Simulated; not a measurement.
# Angle-resolved view of trilayer T-MoS2

How far below the vacuum do the levels of trilayer T-MoS2 lie, and where along the normal do they sit?

Calculated with an electronic-structure code; DFT, LDA, plane-wave PAW, default files, scalar-relativistic.

This is a report of a sequence of runs, with most program output left out.

The database entry behind the starting cell has ideal inner coordinates that were not refined, so it need not match the best structure at ambient conditions.

## 1. Starting point

Symmetry: R-3m, No. 166, trigonal system. Conventional cell: a = 3.171 Å, b = 3.171 Å, c = 18.345 Å, α = 90.00°, β = 90.00°, γ = 120.00°. Nearest to Mo lie 6 S at 2.39 Å. Nearest to S lie 3 Mo at 2.39 Å. Farther neighbours and most contacts between anions are not listed.

## 2. The crystal that the slab is cut from

The crystal itself, as given and without relaxation, is the reference for what the surface changes.

input.yaml

```yaml
crystal:
  lattice:
    - [1.5855, 0.9153888518, 6.1149966667]
    - [-1.5855, 0.9153888518, 6.1149966667]
    - [0.0, -1.8307777036, 6.1149966667]
  atoms:
    - { symbol: Mo, position: [0.0, 0.0, 0.0] }
    - { symbol: S, position: [0.25, 0.25, 0.25] }
    - { symbol: S, position: [0.75, 0.75, 0.75] }
kpoints:
  mp_grid: { grid: [10, 10, 10] }
scf:
  occupations: { method: fermi_dirac, width: 0.02 }
  n_extra_bands: 12
hamiltonian:
  xc: lda
  pseudopotentials: { kind: paw }
output:
  forces: true
  stress: true
  efg: { contact_densities: true }
  dos:
    projected: true
    de: 0.05
    e_range: [-30, 12]
    nscf_kmesh: { grid: [14, 14, 14] }
```

Started as:

```bash
$ dft run input.yaml --threads 4 --pin off --max-ram 8192MiB --backend cpu --events-out ev --progress --plain --runs-dir out
```

Wall time 6.9 s (4 threads of Arm Neoverse V1, shared host); peak memory 0.46 GiB; 25 s of CPU time.

Numbers from this step:

| Property | Result |
| --- | --- |
| free energy | -6584.0415 eV |
| energy at zero smearing | -6584.0410 eV |
| smearing term TS | 9.43e-4 eV |
| Fermi energy | 11.01 eV |
| symmetry operations | 12 |
| pressure | 0.07583 GPa |
| zero of energy | Fermi level |
| share of occupied states in no projected shell | 0.011 of the occupied states in the window |
| DOS at the Fermi level | 1.101 states/eV/cell |

Maxima picked by a test of local sharpness, so broad peaks and shoulders can be missing; peaks within 0.45 eV of a curve's cut are left out. Valence peaks, by row:

```csv
photon energy (eV),binding energy (eV),height (% of the maximum within 13 eV),main shell,its share (%)
21.2,5.8,63.75,Mo 4d,68.74
21.2,4.15,100,Mo 4d,77.17
21.2,2.8,49.51,Mo 4d,57.23
21.2,2.15,46.13,Mo 4d,67.06
21.2,0.9,56.89,Mo 4d,86.36
150,13.35,65.92,S 3s,85
150,5.75,76.12,S 3p,74.22
150,4.15,100,S 3p,64.38
150,2.85,74.74,S 3p,80.84
150,1,42.95,S 3p,52.25
900,13.35,86.74,S 3s,80.49
900,5.8,65.48,Mo 4d,56.08
900,4.15,100,Mo 4d,64.62
900,2.85,55.23,S 3p,50.58
900,2.2,47.65,Mo 4d,53.76
900,0.9,52.53,Mo 4d,78.32
1487,13.35,114.1,S 3s,84.72
1487,5.8,64.57,Mo 4d,57.21
1487,4.15,100,Mo 4d,65.01
1487,2.85,54.43,S 3p,46.78
1487,2.2,46.86,Mo 4d,54.99
1487,0.9,52.41,Mo 4d,78.97
8048,13.35,119.8,S 3s,94.09
8048,5.8,19.88,Mo 4d,42.82
8048,4.15,31.6,Mo 4d,47.4
8048,2.9,18.47,S 3p,34.79
8048,0.9,14.14,Mo 4d,67.44
```

The spectra weight each projected shell by its atomic cross section (Dirac–Hartree–Slater) and angular factor, for unpolarised light with the analyser at 54.7° from the beam. Broadening, on top of any smearing of the DOS itself: a Gaussian of 0.1 eV and a Lorentzian of 0.2 eV plus 0.03 times the binding energy (full widths), Fermi edge at 77 K. Curves are cut 10 eV under the photon energy, above any shell that the free atom's threshold puts out of reach, or at the lower edge of the window: 11.2 eV at 21.2 eV, 16.6 eV at 150 eV, 16.6 eV at 900 eV, 16.6 eV at 1486.7 eV and 16.6 eV at 8047.8 eV. Dipole terms alone, which is rough above 3 keV; no background, satellites or final-state effects.

How the area divides among the shells (%):

```csv
shell,21.2 eV,150 eV,900 eV,1486.7 eV,8047.8 eV
Mo 5s,0.0,0.4,0.7,1.1,5.1
Mo 4d,72.7,22.7,46.9,43.3,17.1
S 3s,0.0,21.5,26.8,34.0,68.1
S 3p,27.2,55.3,25.5,21.3,9.3
```

At the Fermi level the DOS is 1.10 states/eV a cell, and on the broadened curves S 3p holds 50 % of the total there.

## 3. Relaxing the atoms

System of this step: MoS2. The cell holds 9 atoms: 6 S and 3 Mo. Its edges and angles: a = 3.171 Å, b = 3.171 Å, c = 30.287 Å, α = 90.0°, β = 90.0°, γ = 120.0°. It derives from MoS2. How the cell was made: sheets cut from a layered crystal; 3 sheets. Regions: L1, 1 atom (1 S); L2, 1 atom (1 Mo); L3, 1 atom (1 S); mid, 1 atom (1 Mo); rest, 5 atoms (4 S and 1 Mo). Vacuum lies along c.

Levels and vacuum steps follow bond lengths, so the atoms are relaxed first. A dispersion term is on, which sets the spacing of the sheets. Its parameters are those fitted for PBE, a rough choice beside LDA, which binds strongly by itself.

input.yaml

```yaml
crystal:
  lattice:
    - [3.171, 0.0, 0.0]
    - [-1.5855, 2.746166555, 0.0]
    - [0.0, 0.0, 30.2874916668]
  atoms:
    - { symbol: S, position: [0.666666667, 0.333333333, 0.752373023] }
    - { symbol: Mo, position: [0.0, 0.0, 0.701898418] }
    - { symbol: S, position: [0.333333333, 0.666666667, 0.651423814] }
    - { symbol: S, position: [0.0, 0.0, 0.550474605] }
    - { symbol: Mo, position: [0.333333333, 0.666666667, 0.5] }
    - { symbol: S, position: [0.666666667, 0.333333333, 0.449525395] }
    - { symbol: S, position: [0.333333333, 0.666666667, 0.348576186] }
    - { symbol: Mo, position: [0.666666667, 0.333333333, 0.298101582] }
    - { symbol: S, position: [0.0, 0.0, 0.247626977] }
kpoints:
  mp_grid: { grid: [12, 12, 1] }
scf:
  occupations: { method: fermi_dirac, width: 0.02 }
  n_extra_bands: 9
hamiltonian:
  xc: lda
  pseudopotentials: { kind: paw }
  dispersion: d3bj
output:
  forces: true
  write_potential: true
  volumetric_format: []
relax:
  f_tol: 0.03
  max_steps: 45
```

Run time: 26 s. Hardware: 4 threads; peak memory 0.71 GiB.

The steps of the relaxation:

```csv
step,energy less that of the first step (eV),largest force component (eV/Å)
1,0.0000,0.6217
2,-0.1544,0.1798
3,-0.2532,0.1053
4,-0.2925,0.0518
5,-0.2929,0.0024
```

The run keeps the 12 symmetry operations that it works with, so distortions that break them were not tested.

The atoms that moved most (Å):

```csv
atom,dx,dy,dz,length
S7,0.000,0.000,0.554,0.554
S3,0.000,0.000,-0.554,0.554
Mo8,0.000,0.000,0.529,0.529
Mo2,0.000,0.000,-0.529,0.529
S9,0.000,0.000,0.509,0.509
S1,0.000,0.000,-0.509,0.509
S6,0.000,0.000,-0.021,0.021
S4,0.000,0.000,0.021,0.021
```

This step gave:

| Item | Value |
| --- | --- |
| free energy | -19755.7258 eV |
| energy at zero smearing | -19755.7235 eV |
| smearing term TS | 0.004600 eV |
| Fermi energy | 4.507 eV |
| work function, upper face | 5.384 eV |
| work function, lower face | 5.384 eV |

The relaxation ends 33 meV an atom lower, with a largest force component of 0.0024 eV/Å.

## 4. Layer-resolved bands, DOS and potential

The main run: bands along the zone's path, each state's share in the top and middle regions, the DOS and the planar potential.

input.yaml

```yaml
crystal:
  lattice:
    - [3.1709999998, 0.0, 0.0]
    - [-1.5854999999, 2.7461665552, 0.0]
    - [0.0, 0.0, 30.2874916668]
  atoms:
    - { symbol: S, position: [0.6666666667, 0.3333333333, 0.735564124] }
    - { symbol: Mo, position: [0.0, 0.0, 0.68442356] }
    - { symbol: S, position: [0.3333333333, 0.6666666667, 0.63314779] }
    - { symbol: S, position: [0.0, 0.0, 0.5511813047] }
    - { symbol: Mo, position: [0.3333333333, 0.6666666667, 0.5] }
    - { symbol: S, position: [0.6666666667, 0.3333333333, 0.4488186953] }
    - { symbol: S, position: [0.3333333333, 0.6666666667, 0.36685221] }
    - { symbol: Mo, position: [0.6666666667, 0.3333333333, 0.31557644] }
    - { symbol: S, position: [0.0, 0.0, 0.264435876] }
kpoints:
  mp_grid: { grid: [12, 12, 1] }
scf:
  occupations: { method: fermi_dirac, width: 0.02 }
  n_extra_bands: 10
hamiltonian:
  xc: lda
  pseudopotentials: { kind: paw }
output:
  forces: true
  write_potential: true
  volumetric_format: []
  efg: { contact_densities: true }
  dos:
    projected: true
    de: 0.05
    e_range: [-30, 12]
    method: { smearing: { sigma: 0.12, scheme: gaussian } }
  eigenstates:
    kpoints:
      - [0.33333333, 0.33333333, 0.0]
      - [0.31666667, 0.31666667, 0.0]
      - [0.3, 0.3, 0.0]
      - [0.28333333, 0.28333333, 0.0]
      - [0.26666667, 0.26666667, 0.0]
      - [0.25, 0.25, 0.0]
      # [... 40 more points ...]
      - [0.36666667, 0.26666667, 0.0]
      - [0.35, 0.3, 0.0]
    e_range: [-8.0, 6.0]
    unfold:
      supercell_matrix: [[1, 0, 0], [0, 1, 0], [0, 0, 1]]
      layers:
        axis: 3
        edges: [0.132368, 0.341214, 0.423221, 0.576779, 0.658785, 0.867631]
```

Run time: 18 s. Hardware: 4 threads; peak memory 0.81 GiB.

This step gave:

* free energy: -19751.9720 eV
* energy at zero smearing: -19751.9697 eV
* DOS at the Fermi level: 3.688 states/eV/cell

A(k,E), total over k along the path and E. Zero: Fermi level.

Ten even steps from '0' (0.1 eV⁻¹) to '9' (9.5 eV⁻¹), each cell a mean:
```
121112233310001332200000022231
002222210000000000000123321100
014565310000000000112332344200
341001232100000123456555555763
952211234431013566542100001259
456532233576567421000000000134
012464211137973100000000001320
000003444334953431000000023100
000000012259597334321122320000
000001244582226665567765300000
000122212520002446743333321000
112222126411111321143345553211
443322574111011231002221134344
444456522323332366432110014544
344664243358985324456666655433
324433543331013333422223333433
255325422210000222332222223452
964454222111011122342233444469
654543321100110011234321111256
012100012111111111113310012420
000000000111111100000233342000
000000000000000000000001100000
```
Columns: k along the path (Å⁻¹) from 0 to 3.13; rows upwards: E (eV) from -7.7 to 2.75.

A(k,E), top over k along the path and E. Zero: Fermi level.

Ten even steps from '_' (0.02 eV⁻¹) to '@' (2.66 eV⁻¹), each cell a mean:
```
..::::......::----::..______..----::..____________..::::::..
____::::--::::..__________________________..::----......____
__..++****++::..______________________..::====----==++::____
--==..____..::--::..____________..--==**##**++++++++**##**--
@@++::........::====::______::==****++==::..________..::++@@
--++##++--::::----==++==--==++--::..__________________..----
____..--++==::..__..::==**++::______________________..--..__
__________::====----::==%%++::--::..______________::::..____
______________....::++@@**@@**------::..........::::________
____________..----==##::::::++**++==++****++++==::__________
________..::::....++::______..----++++--::::------..________
____........__..++--..........::..__..--::::----====::..____
::::::::::..==**--....______....::______......__..----::::::
++++==----++==::::--::::--::::--++++--::::..______..--==++++
====++####==..----::==##%%%%++::..------++++++====--========
::::--::::::==--::::--..__..::--::::==::::::------------::::
..::::....====--::::..________::::::--==::::::--::::::::::..
##++====++==------::....__....::--------::..::::::------==##
--------::..........____....____......::--::..________..----
____..__________......::..::......______..::________::::..__
__________________________________________..::::::::..______
____________________________________________________________
```
Columns: k along the path (Å⁻¹) from 0 to 3.13; rows upwards: E (eV) from -7.7 to 2.75.

A(k,E), middle over k along the path and E. Zero: Fermi level.

Ten even steps from '_' (0.03 eV⁻¹) to '@' (3.01 eV⁻¹), each cell a mean:
```
::::__..::::::::--::..______..::::::..__________..::..::--::
__..::::::::::..__________________________..------::::..____
__..++****++--::..__________________..::------::--====--____
====..____..::::--::..________::--======****++++++++++##**==
##++--::::::::--======::..::==++++++++==::..________..::==##
==++++==::....::--==**********==::..__________________..--==
__..::==++==--....::--##@@##--..____________________..--::__
________..--======----++@@**--==--..______________::::..____
______________....::++@@++%%##--------::....::::::::..______
__________..::==--++##::..::****++++++++******++--__________
______..::::::..--++::______..==--++##==----------::..______
::::::....::..::++==..........::--....==------======::::::::
++==--------****==..::..__..::::--..__..::::......------==++
..::--==****++--::------==------****==----....____::--==::..
::::::--==--::==----++%%@@%%**--::==++++****##****++++::::::
--::--==----****==--::..__..::--======......::----::::------
::++**==--==--::....__________....::--::::::::....::--++++::
%%**==--==--..____..................::==::..::--======--++%%
##++==++++----::..____......____....::::==--::::::....::++##
__::--::......::::..__________..::::::::----..____..::==::__
__________________..::......::::__________::------==--..____
________________________..__________________..::..__________
```
Columns: k along the path (Å⁻¹) from 0 to 3.13; rows upwards: E (eV) from -7.7 to 2.75.

Peaks of A(k,E) at the labelled points: for each region the eleven nearest the zero at most, each over 6 % of that point's highest, and the highest may be left out; weight and spread sum the levels within three half widths or 0.3 eV, so near peaks share levels. Peaks of the spectral function, the first 40 of 75 rows:

```csv
point,weight on,E (eV),A (1/eV),weight near the peak,rms spread of levels (eV)
K,total,-5.52,9.533,6,0.099
K,total,-4.84,3.998,1,0
K,total,-4.4,7.02,2,0
K,total,-3.82,8.677,3,0.044
K,total,-3.18,7.346,3,0.096
K,total,-3,4.762,3,0.096
K,total,0.18,7.16,2,0
K,total,0.6,8.867,7,0.117
K,total,0.82,15.32,7,0.117
K,top,-5.72,4.418,1.55,0.071
K,top,-4.84,0.528,0.107,0
K,top,-4.4,1.745,0.496,0
K,top,-3.84,3.538,1.167,0.034
K,top,-3.18,0.898,0.339,0.097
K,top,0.18,1.442,0.368,0
K,top,0.58,3.232,2.101,0.12
K,top,0.78,4.086,2.101,0.12
K,middle,-6.08,3.372,1.633,0.122
K,middle,-5.84,3.286,1.884,0.147
K,middle,-5.5,3.731,1.28,0.082
K,middle,-4.84,1.48,0.385,0
K,middle,-4.4,2.404,0.707,0
K,middle,-3.74,0.756,0.177,0.004
K,middle,-3.18,2.938,1.343,0.1
K,middle,-3,2.286,1.343,0.1
K,middle,0.18,2.885,0.859,0
K,middle,0.84,5.986,1.987,0.047
Γ,total,-7.28,3.305,1,0
Γ,total,-6.64,3.36,1,0
Γ,total,-5.86,3.327,1,0
Γ,total,-4.02,19.62,7,0.047
Γ,total,-2.86,3.485,1,0
Γ,total,-1.72,3.726,1,0
Γ,total,-0.96,20.32,7,0.045
Γ,total,-0.14,14.05,7,0.109
Γ,total,0.22,4.581,1,0
Γ,top,-7.28,0.496,0.144,0
Γ,top,-6.64,1.098,0.333,0
Γ,top,-5.86,0.86,0.258,0
Γ,top,-4.02,5.128,1.776,0.043
```

The DOS has structure finer than the step of the table below, so its rows give means over 1 eV, whole bins alone (the curve runs from -17.1 to 2.52 eV). Peaks (eV: height): total -13.2: 10.3, -5.5: 9.10, -4.0: 11.6, -2.5: 8.36; S 3p -5.5: 5.90, -4.2: 6.01, -2.8: 5.29, -2.5: 5.97; Mo 4d -4.0: 5.07, -1.0: 3.49, 1.0: 5.93, 1.7: 6.33; S 3s -13.2: 8.04; Mo 5p* -5.5: 0.195, -4.3: 0.177, -2.5: 0.201, 0.6: 0.156.

* holds the states left over by the projection beside any projected weight of its own. DOS against E, zero at the Fermi level; means over each step; values in states/eV/cell:

```csv
E (eV),total,S 3p,Mo 4d,S 3s,Mo 5p*,Mo 5s
-16,6.6e-4,0,0,3.6e-4,5.0e-7,3.0e-4
-15,0.783,0.0208,0.00707,0.466,0.00367,0.285
-14,3.20,0.132,0.250,2.35,0.0285,0.443
-13,7.72,0.209,0.973,6.22,0.0719,0.231
-12,0.295,0.00790,0.0113,0.268,0.00404,0.00234
-11,0,0,0,0,0,0
-10,0,0,0,0,0,0
-9,0,0,0,0,0,0
-8,0.00340,0.00215,9.4e-4,1.8e-5,2.3e-5,2.7e-4
-7,2.08,1.31,0.585,0.0405,0.0198,0.124
-6,6.47,4.30,1.78,0.130,0.0967,0.164
-5,6.63,4.01,2.16,0.224,0.128,0.109
-4,9.11,4.94,3.56,0.361,0.155,0.0849
-3,6.41,4.37,1.52,0.307,0.162,0.0586
-2,5.45,3.63,1.55,0.127,0.123,0.0207
-1,4.48,1.82,2.49,0.0621,0.0973,0.0161
0,3.91,1.77,1.99,0.0348,0.0818,0.0210
1,6.63,1.92,4.49,0.0428,0.0989,0.0749
2,4.33,1.09,2.88,0.0628,0.196,0.0962
```

This run's widths, added to any smearing of the DOS itself: Gaussian 0.45 eV, Lorentzian 0.2 eV plus 0.03 an eV of depth. Intensity against binding energy, zero at the Fermi level; values in % of the maximum within 13 eV:

```csv
binding energy (eV),21.2 eV,150 eV,900 eV,1486.7 eV,9251.7 eV
-1,1.86,1.74,1.85,1.36,0.353
0,19.4,14.4,18.5,13.3,2.28
1,57.7,41.5,55.2,39.8,6.90
2,56.0,62.9,50.8,35.9,7.52
3,61.4,76.3,57.9,41.8,11.9
4,99.0,97.6,95.0,68.8,16.6
5,68.8,74.3,65.0,46.9,11.9
6,57.4,63.8,52.9,37.6,9.31
7,21.8,23.1,21.0,15.3,4.63
8,3.22,3.99,3.74,2.89,1.31
9,1.37,2.36,2.39,2.04,1.38
10,0.815,2.45,2.71,2.51,2.13
11,0.552,4.13,4.86,4.73,4.53
12,-,16.6,19.9,19.9,20.0
13,-,82.3,102,102,102
14,-,40.8,51.1,51.7,54.4
15,-,11.3,14.7,15.2,17.4
16,-,2.97,3.74,3.78,4.06
17,-,1.44,1.76,1.75,1.79
```

Maxima picked by a test of local sharpness, so broad peaks and shoulders can be missing; peaks within 0.45 eV of a curve's cut are left out. Valence peaks, by row:

```csv
photon energy (eV),binding energy (eV),height (% of the maximum within 13 eV),main shell,its share (%)
21.2,5.45,69.53,S 3p,51.56
21.2,4.05,100,Mo 4d,58.85
21.2,2.65,63.4,S 3p,59.24
21.2,1,57.88,Mo 4d,72.49
150,13.15,84.72,S 3s,92.24
150,5.5,80.69,S 3p,85.03
150,4.15,100,S 3p,78.71
150,2.7,81.92,S 3p,86.58
900,13.15,105.5,S 3s,85.63
900,4.05,95.76,Mo 4d,62.07
900,1,55.38,Mo 4d,76.62
1487,13.15,105.3,S 3s,89.09
1487,4.05,69.28,Mo 4d,63.04
1487,0.95,39.99,Mo 4d,78.47
9252,13.15,104.9,S 3s,95.85
9252,4.05,16.67,S 3s,44.25
9252,0.95,6.942,Mo 4d,58.92
```

The planar mean, electrostatic potential oscillates, so the rows of the table below give means over windows of 1.82 Å about each position, cut where the curve ends. Its maxima inside the range that stand out by 2 % of the span (Å: eV): 8.7: -7.04, 10.5: -7.08, 12.3: 3.31, 14.3: -7.12, 16.0: -7.12, 17.9: 3.31, 19.8: -7.08, 21.6: -7.04. Its minima: 8.1: -8.64, 9.5: -19.5, 10.9: -8.65, 13.7: -8.63, 15.1: -19.4, 16.5: -8.63, 19.4: -8.65, 20.8: -19.5, 22.2: -8.64.

From the Fermi level. Table of planar mean, electrostatic potential by z; means over each step:

```csv
z (Å),"planar mean, electrostatic potential (eV)"
0.91,5.38
2.73,5.38
4.55,5.38
6.37,4.44
8.19,-7.34
10.01,-12.9
11.83,-1.93
13.65,-6.50
15.47,-13.2
17.29,-2.63
19.11,-5.74
20.93,-13.3
22.75,-3.09
24.57,5.26
26.39,5.38
28.21,5.38
30.03,5.38
```

(Continued in part 2 of 2.)

[Logs are printed without paths, hosts, clocks, repeated set-up lines and the standing remarks that a program may print on its own settings, such as how far it seeks lower states.]

[Hosts, paths, dates, database ids (printed as entryN), source tags and the programs' standing remarks are cut or masked in the printed files.]

[Maps of the electrostatic potential energy from the program leave out the sawtooth potential of an applied field or a dipole correction, so their vacuum need not be flat; work functions include it.]
